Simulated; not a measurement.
# Li_i (8-fold void) (+1) in a 81-atom cell of Li2O (Fm-3m), part 2 of 2

How does the lattice of Li2O (Fm-3m) respond to Li_i (8-fold void) at charge +1, and which states lie at the filling edge? The model is a cell of 81 host atoms with 1 Li put in.

Plane-wave PAW DFT, PBEsol and r2SCAN; relaxation and single points of a defect supercell at fixed charge in a uniform background.

So far: Set-up; Geometry, PBEsol.

### 3. Levels and charges at this geometry

Level of this step: plane-wave PAW DFT, PBEsol; single point of a charged defect supercell on the structure relaxed with PBEsol; PAW set soft_1.

The relaxed structure is kept and the sampling changed to a 2×2×2 shifted mesh. This run also reports how far each state near the gap is spread.

The sampling is now a 2×2×2 shifted mesh.

qp1.point/input.yaml reads:

```yaml
crystal:
  checkpoint: "../qp1.relax.run"
  host: checkpoint
total_charge: 1
basis:
  ecutwfc: 420
  xc_grid: 2
hamiltonian:
  xc: pbesol
  pseudopotentials: { kind: paw, paw: { folder: soft_1 }, xc_functional: pbe }
kpoints:
  mp_grid: { grid: [2, 2, 2], shift: [0.5, 0.5, 0.5] }
scf:
  occupations: { method: fermi_dirac, width: 0.01 }
  max_iter: 60
output:
  forces: true
  eigenvalues: true
  charged_corrections:
    epsilon: 2.94
    static_epsilon: 7.44
    defect_position: [0.166667, 0.833333, 0.833333]
  eigenstates: { localisation: true }
  populations: true
  band_densities: [{ bands: [v1, v1] }, { bands: [c1, c1] }]
  write_density: true
  write_potential: true
  volumetric_format: npy
  elf: true
checkpoint:
  read: "../qp1.relax.run"
  write: "../qp1.point.run"
  compress: false
  write_wavefunctions: false
  write_every: 100000
```

Launch:

```console
> dft run input.yaml --threads 4 --pin off --max-ram 7536MiB --backend cpu --events-out ev --progress --plain --runs-dir out
```

Numbers of over 12 decimals in the logs are rounded to 6 here.

Log:

```text
[...]
crystal.checkpoint: the structure is that of <dir>, a `relax` run, at its step 5: its result, under pbesol at a charge of 1 e; 82 atoms read, 0 with a starting moment; crystal.structure_sha256 for this input is
[...]
Crystal: 82 atoms, lattice volume = 647.690 Å³
Basis set: ecut = 420 eV, 12627 PW (Γ), exchange–correlation on 144×144×144 points (8 copies of the dense FFT grid, shifted against one another)
Bands: 245, of which v1, the nominal top of the filled ones, is band 163 counted from 1 (162 counted from 0)
Symmetry: 1 space group operations
[...]
k-points: 4 of 8 (time reversal used)
[...]
Stability of the state it starts from, as read at its close in the unpolarized treatment: not read negative (Ritz values of 1 − χ₀K, real part plus size of imaginary part, from 1.1 to 1.2, by its mixing steps under no symmetry)
[...]
iter 1 solved again at ethr=1.25e-6 eV; its pass at ethr=3.10e-3 eV (dr2=4.08e-3 eV) is discarded
[...]
SCF iter   6: F=-26394.653147 eV  HF=-26394.653147 eV  |F-HF|=7.75e-9  |Δ(HF+E_count)|=   1.76e-8  Δρ=1.28e-6  dr2=1.15e-8  ethr=3.07e-11  ⟨swp⟩=22.0  Hψ=7837  notcnv=0
SCF 1 converged in 6 iterations: F = -26394.653147 eV  dr2 = 1.15e-8
[...]
SCF converged after 6 iterations
Free energy (F): -26394.653147 eV
[...]
Internal energy: -26394.653147 eV  (E = F + TS)
E sigma→0 (E₀):  -26394.653147 eV
Fermi energy:    5.603880 eV
[...]
--- Forces (eV/Å), atoms counted from 1 ---
  atom   1  Li     0.01030833     0.00011366     0.02275265
  atom   2  Li    -0.00904930    -0.00026359    -0.02318238
  [... 5 atoms left out ...]
  atom   8  Li    -0.00414309    -0.00721217    -0.02085464
  atom   9  O     -0.00644863    -0.00814706    -0.00295664
  [... 6 atoms left out ...]
  atom  16  Li     0.00390697     0.00612159     0.02081581
  [... 3 atoms left out ...]
  atom  20  Li    -0.00711416     0.00032044    -0.02737971
  [... 1 atom left out ...]
  atom  22  Li     0.00702717     0.00269804     0.02685216
  [... 2 atoms left out ...]
  atom  25  Li     0.00850264     0.00146930     0.02436867
  atom  26  Li    -0.00759572    -0.00222635    -0.02303678
  [... 26 atoms left out ...]
  atom  53  Li    -0.01213469     0.00206551    -0.02144530
  [... 25 atoms left out ...]
  atom  79  Li     0.01368688    -0.00175644     0.02167722
  [... 2 atoms left out ...]
  atom  82  Li     0.00174338     0.00017379     0.00039126
  max |Σ_I F_I| component: 5.50e-7 eV/Å
--- Charged-cell corrections in eV (Makov–Payne, q = +1.000 e, ε = 2.940 of the electrons, 7.440 with the ions) ---
[...]
E_corr1          = +0.817507  (monopole, q²α_M/2εL)
  F Makov-Payne    = n/a  (the rows are of the electrons' constant alone; dft place-levels tells what screens the charge)
[...]
--- Band table (eV) ---
[...]
[... further k-points left out ...]
--- Löwdin populations: 82 sites ---
  site symbol       q [e]
     0     Li      2.2807
     1     Li      2.2805
  [... 5 atoms left out ...]
     7     Li      2.2820
     8      O      7.2570
  [... 6 atoms left out ...]
    15     Li      2.2820
  [... 3 atoms left out ...]
    19     Li      2.2821
  [... 1 atom left out ...]
    21     Li      2.2821
  [... 2 atoms left out ...]
    24     Li      2.2823
    25     Li      2.2823
  [... 26 atoms left out ...]
    52     Li      2.2820
  [... 25 atoms left out ...]
    78     Li      2.2820
  [... 2 atoms left out ...]
    81     Li      2.2978
  spilling = 0.013144 (of n_electrons = 326.000000)
--- Band densities, each state counted as filled ---
  window                                       electrons  max residual (eV)  cut levels
  bands: [v1, v1]                               2.000000             1.9e-9           0
  bands: [c1, c1]                               2.000000             7.4e-5           1
```

It took 56 s on 4 threads of Arm Neoverse V2, shared host; peak memory 3.1 GiB.

Under PBEsol at a 2×2×2 shifted mesh the largest force component on this structure is 0.03 eV/Å.

States next to the filling edge at the first k-point, on the run's own zero (eigenstates.tsv). The participation number counts the atoms that a state is spread over, of 82; bands count from 0.

```tsv
spin	band	energy (eV)	occupation	participation	largest share on	share
both	157	2.703	2.00	29.1	O30	0.06
both	158	2.776	2.00	35.6	O60	0.04
both	159	2.784	2.00	35.5	O72	0.04
both	160	2.791	2.00	29.4	O69	0.08
both	161	2.987	2.00	32.9	O69	0.05
both	162	2.994	2.00	32.8	O69	0.05
both	163	8.586	0.00	75.4	Li43	0.02
both	164	8.586	0.00	75.4	Li49	0.02
both	165	8.605	0.00	77.0	Li37	0.02
both	166	8.733	0.00	72.5	Li29	0.02
both	167	9.145	0.00	77.5	Li58	0.02
```

Under PBEsol at the first k-point of a 2×2×2 shifted mesh, the highest filled state is spread over 33 of 82 atoms, and the lowest empty one, 5.59 eV above it, is spread over 75 of 82 atoms.

Valence electrons by atom (Löwdin), nearest atoms first, with the excess over far atoms of the same element, which can also hold differences between inequivalent host sites (the log counts sites from 0):

```tsv
atom	distance from the centre (Å)	electrons	excess
Li82	0.01	2.298	0.017
Li79	2.11	2.282	0.001
Li8	2.11	2.282	0.001
Li26	2.12	2.282	0.001
Li22	2.12	2.282	0.001
Li20	2.12	2.282	0.001
Li25	2.12	2.282	0.001
Li16	2.13	2.282	0.001
```

Smooth density of the highest filled band in the ac plane at fractional y = 0.833, through the centre, with atoms of Li within 0.45 Å of it.

Values in units of 1e-3 Å⁻³, 13 rows by 16 columns, each cell a mean:
```
0.2 0.2 0.2 0.3 0.7 0.3 0.1 0.2 0.3 1.0 0.8 0.2 0.2 0.1 0.5 0.7
0.3 0.1 0.1 0.1 0.3 0.3 0.1 0.0 0.0 0.3 0.6 0.3 0.1 0.0 0.1 0.4
0.4 0.2 0.1 0.2 0.2 0.3 0.3 0.1 0.0 0.1 0.4 0.5 0.2 0.0 0.0 0.2
0.5 0.7 0.2 0.2 0.2 0.4 0.8 0.3 0.1 0.1 0.4 1.1 0.8 0.2 0.1 0.1
0.1 0.2 0.2 0.4 0.7 0.2 0.3 0.3 0.2 0.7 0.4 0.2 0.4 0.2 0.5 0.5
0.3 0.1 0.0 0.1 0.6 0.5 0.2 0.1 0.1 0.5 0.7 0.3 0.1 0.0 0.2 0.6
0.3 0.1 0.0 0.0 0.1 0.2 0.2 0.0 0.0 0.1 0.3 0.3 0.1 0.0 0.0 0.2
0.9 0.8 0.2 0.1 0.1 0.5 0.8 0.3 0.1 0.1 0.4 1.2 0.6 0.1 0.1 0.2
0.3 0.7 0.3 0.4 0.5 0.2 0.5 0.4 0.3 0.6 0.3 0.5 0.6 0.2 0.5 0.3
0.3 0.1 0.1 0.3 1.0 0.6 0.2 0.1 0.2 0.9 1.0 0.2 0.1 0.1 0.5 0.8
0.2 0.1 0.0 0.0 0.2 0.3 0.1 0.0 0.0 0.2 0.3 0.2 0.0 0.0 0.1 0.2
0.6 0.4 0.1 0.1 0.2 0.5 0.5 0.1 0.0 0.1 0.4 0.7 0.3 0.1 0.1 0.3
0.4 0.7 0.2 0.2 0.2 0.2 0.6 0.4 0.2 0.3 0.2 0.6 0.6 0.2 0.3 0.2
```
Columns run along a (9.7 Å), rows up along c (9.7 Å). Atoms in or near the plane, at fractional coordinates: Li at (0.17, 0.83).

Smooth density of the lowest empty band in the ac plane at fractional y = 0.833, through the centre, with atoms of Li within 0.45 Å of it.

Values in units of 1e-2 Å⁻³, 13 rows by 16 columns, each cell a mean:
```
0.1 0.1 0.1 0.1 0.1 0.3 0.5 0.5 0.4 0.2 0.2 0.4 0.5 0.5 0.3 0.1
0.1 0.1 0.1 0.1 0.1 0.3 0.7 0.9 0.8 0.5 0.3 0.5 0.8 0.9 0.7 0.3
0.2 0.1 0.1 0.1 0.1 0.2 0.4 0.8 0.9 0.7 0.4 0.3 0.6 0.9 0.9 0.5
0.2 0.1 0.1 0.1 0.1 0.1 0.1 0.3 0.5 0.5 0.3 0.1 0.2 0.5 0.6 0.4
0.3 0.4 0.4 0.2 0.1 0.2 0.4 0.4 0.3 0.2 0.2 0.3 0.3 0.3 0.2 0.2
0.4 0.7 0.9 0.7 0.3 0.3 0.7 0.9 0.8 0.4 0.2 0.4 0.6 0.6 0.4 0.2
0.3 0.6 0.9 0.9 0.6 0.3 0.5 0.9 1.0 0.7 0.3 0.3 0.6 0.8 0.7 0.4
0.2 0.3 0.6 0.7 0.5 0.2 0.2 0.5 0.7 0.7 0.4 0.1 0.3 0.5 0.6 0.4
0.2 0.2 0.3 0.3 0.2 0.2 0.2 0.2 0.3 0.3 0.2 0.2 0.3 0.3 0.2 0.2
0.3 0.6 0.7 0.4 0.2 0.2 0.5 0.6 0.4 0.2 0.2 0.5 0.7 0.6 0.4 0.1
0.3 0.7 1.0 0.9 0.5 0.2 0.5 0.8 0.8 0.5 0.3 0.4 0.9 1.0 0.8 0.4
0.2 0.4 0.8 0.9 0.6 0.3 0.2 0.5 0.7 0.6 0.3 0.2 0.5 0.9 0.9 0.6
0.2 0.1 0.3 0.5 0.4 0.2 0.1 0.2 0.3 0.3 0.2 0.1 0.2 0.4 0.5 0.4
```
Columns run along a (9.7 Å), rows up along c (9.7 Å). Atoms in or near the plane, at fractional coordinates: Li at (0.17, 0.83).

ELF in the ac plane at fractional y = 0.833, through the centre, with atoms of Li within 0.45 Å of it. It is the smooth field of the valence electrons, not physical close to the nuclei.

Ten even steps from '_' (0.04) to '@' (0.94), each cell a mean:
```
______________________________________________________
______________________________________________________
______::--____________________________________________
______==@@##__________________________________________
________**%%..________________________________________
____..________________________________________________
______________________________________________________
______________________________________________________
______________________________________________________
______________________________________________________
______________________________________________________
______________________________________________________
______________________________________________________
______________________________________________________
______________________________________________________
______________________________________________________
______________________________________________________
______________________________________________________
______________________________________________________
______________________________________________________
______________________________________________________
______________________________________________________
______________________________________________________
______________________________________________________
```
Columns run along a (9.7 Å), rows up along c (9.7 Å). Atoms in or near the plane, at fractional coordinates: Li at (0.17, 0.83).

### 4. Single point, r2SCAN

r2SCAN on the same structure is run to see how far the result rests on the functional, though not on the errors that semilocal functionals share; the sampling changes too, to one point at (¼, ¼, ¼), so differences hold both changes.

The sampling is now one point at (¼, ¼, ¼).

qp1.r2scan/input.yaml reads:

```yaml
crystal:
  checkpoint: "../qp1.relax.run"
  host: checkpoint
total_charge: 1
basis:
  ecutwfc: 500
  xc_grid: 2
hamiltonian:
  xc: r2scan
  pseudopotentials: { kind: paw, paw: { folder: soft_1 } }
kpoints:
  mp_grid: { grid: [1, 1, 1], shift: [0.25, 0.25, 0.25] }
scf:
  occupations: { method: fermi_dirac, width: 0.01 }
  max_iter: 60
output:
  forces: true
  eigenvalues: true
  charged_corrections:
    epsilon: 2.94
    static_epsilon: 7.44
    defect_position: [0.166667, 0.833333, 0.833333]
checkpoint:
  write: "../qp1.r2scan.run"
  compress: false
  write_wavefunctions: false
  write_every: 100000
```

Log:

```text
[...]
Crystal: 82 atoms, lattice volume = 647.690 Å³
Basis set: ecut = 500 eV, 16457 PW (Γ), exchange–correlation on 144×144×144 points (8 copies of the dense FFT grid, shifted against one another)
Bands: 245, of which v1, the nominal top of the filled ones, is band 163 counted from 1 (162 counted from 0)
Symmetry: 1 space group operations
[...]
k-points: 1
[...]
SCF iter   1: F=—  HF=-26714.675931 eV  |F-HF|=—  |Δ(HF+E_count)|=         —  Δρ=5.68e-2  dr2=1.68e1  dr2_τ=2.14e0  ethr=3.10e-3  ⟨swp⟩=5.0  Hψ=959  notcnv=0  defer=47
[...]
SCF iter   3: F=—  HF=-26729.088324 eV  |F-HF|=—  |Δ(HF+E_count)|=    4.59e0  Δρ=1.48e-2  dr2=1.46e0  dr2_τ=1.39e-1  ethr=1.50e-3  ⟨swp⟩=2.0  Hψ=252  notcnv=0  defer=22
[...]
--- Forces (eV/Å), atoms counted from 1 ---
  atom   1  Li    -0.00111539    -0.00797011     0.01534589
  atom   2  Li    -0.00358968     0.00863844    -0.01520185
  [... 5 atoms left out ...]
  atom   8  Li    -0.00446316     0.01064263    -0.02180070
  atom   9  O     -0.00555625    -0.01423858    -0.00087766
  [... 6 atoms left out ...]
  atom  16  Li     0.00398264    -0.01142878     0.02174865
  [... 3 atoms left out ...]
  atom  20  Li    -0.00768839     0.00029134    -0.01048856
  [... 1 atom left out ...]
  atom  22  Li     0.00745621     0.00316037     0.00989268
  [... 2 atoms left out ...]
  atom  25  Li    -0.00619061    -0.01331110     0.01042823
  atom  26  Li     0.00703196     0.01285020    -0.00896522
  [... 26 atoms left out ...]
  atom  53  Li     0.00531874     0.00220373    -0.02248135
  [... 25 atoms left out ...]
  atom  79  Li    -0.00391658    -0.00154790     0.02282123
  [... 2 atoms left out ...]
  atom  82  Li     0.00121668     0.00077202     0.00051138
  max |Σ_I F_I| component: 1.24e-2 eV/Å
[...]
E_corr1          = +0.817507  (monopole, q²α_M/2εL)
[...]
--- Band table (eV) ---
[...]
[key lines of the parts left out:]
SCF converged after 10 iterations
Free energy (F): -26728.969232 eV
Fermi energy:    5.940000 eV
```

The job ended after 19 s (4 threads; peak memory 1.5 GiB).

Under r2SCAN at one point at (¼, ¼, ¼) the largest force component on this structure is 0.02 eV/Å. Filled and empty levels lie 6.44 eV apart, against 5.58 eV under PBEsol at the same k-points.

From the caveats of place-levels on the PBEsol run of this state at a 2×2×2 shifted mesh, each cut to its opening words:

- charge +1: how wide its charge is, is not read beside other atoms or cores, and a band state would take no correction
- charge +1: its displacements don't fall off away from the defect: farther atoms stand 0.011 Å off the host's places

### 5. Summary of results

```json
{
  "charge": "+1",
  "total moment": "none, the run has no spin polarisation",
  "energy gained in the first finished relaxation of this state as set up": "1.96 eV, from the start as set up",
  "largest displacement from the places given at the start (PBEsol)": "0.14 Å",
  "neighbours of Li82 (PBEsol)": "Li 2.12, Li 2.12, Li 2.12, Li 2.12, Li 2.12, Li 2.12, Li 2.12, Li 2.12 Å",
  "highest filled state at the first k-point": "spread over 33 of 82 atoms",
  "lowest empty state at the first k-point": "5.59 eV above it, spread over 75 of 82 atoms"
}
```

**Reading.** At charge +1 the cell relaxes by 1.96 eV from its start (a figure that depends in part on that start) in its first finished relaxation; after the last one (PBEsol) atoms stand up to 0.14 Å from the places given at the start; at the first k-point the highest filled state is spread over 33 of 82 atoms and the lowest empty one lies 5.59 eV above it. place-levels (PBEsol) holds charge +1 at 0 μB, and puts (+1/0) at 4.91 eV above the valence top, with a gap of 4.88 eV. The energy fell by 1.963 eV from the randomly displaced start; against the sites as typed, Li16 ends farthest off, by 0.14 Å, once the mean shift is taken out. Against a neutral run at the same places, place-levels reads the difference in charge as wide (3.83 Å where it is widest against the cell, wide from 1.37 Å); the carrier so read can be that of either run. Keep in mind: PBEsol makes the gap too small and tends to spread out bound carriers.

[Logs are printed without paths, hosts, clocks, repeated set-up lines and the standing remarks that a program may print on its own settings, such as how far it seeks lower states.]

[Hosts, paths, dates, database ids (printed as entryN), source tags and the programs' standing remarks are cut or masked in the printed files.]

[A defect's name tells the site on which it was built; relaxed atoms can leave that site.]

[For some hosts the program warned that the k-mesh of the response run may be too coarse for force constants and the static dielectric constant; such warnings are not shown here.]
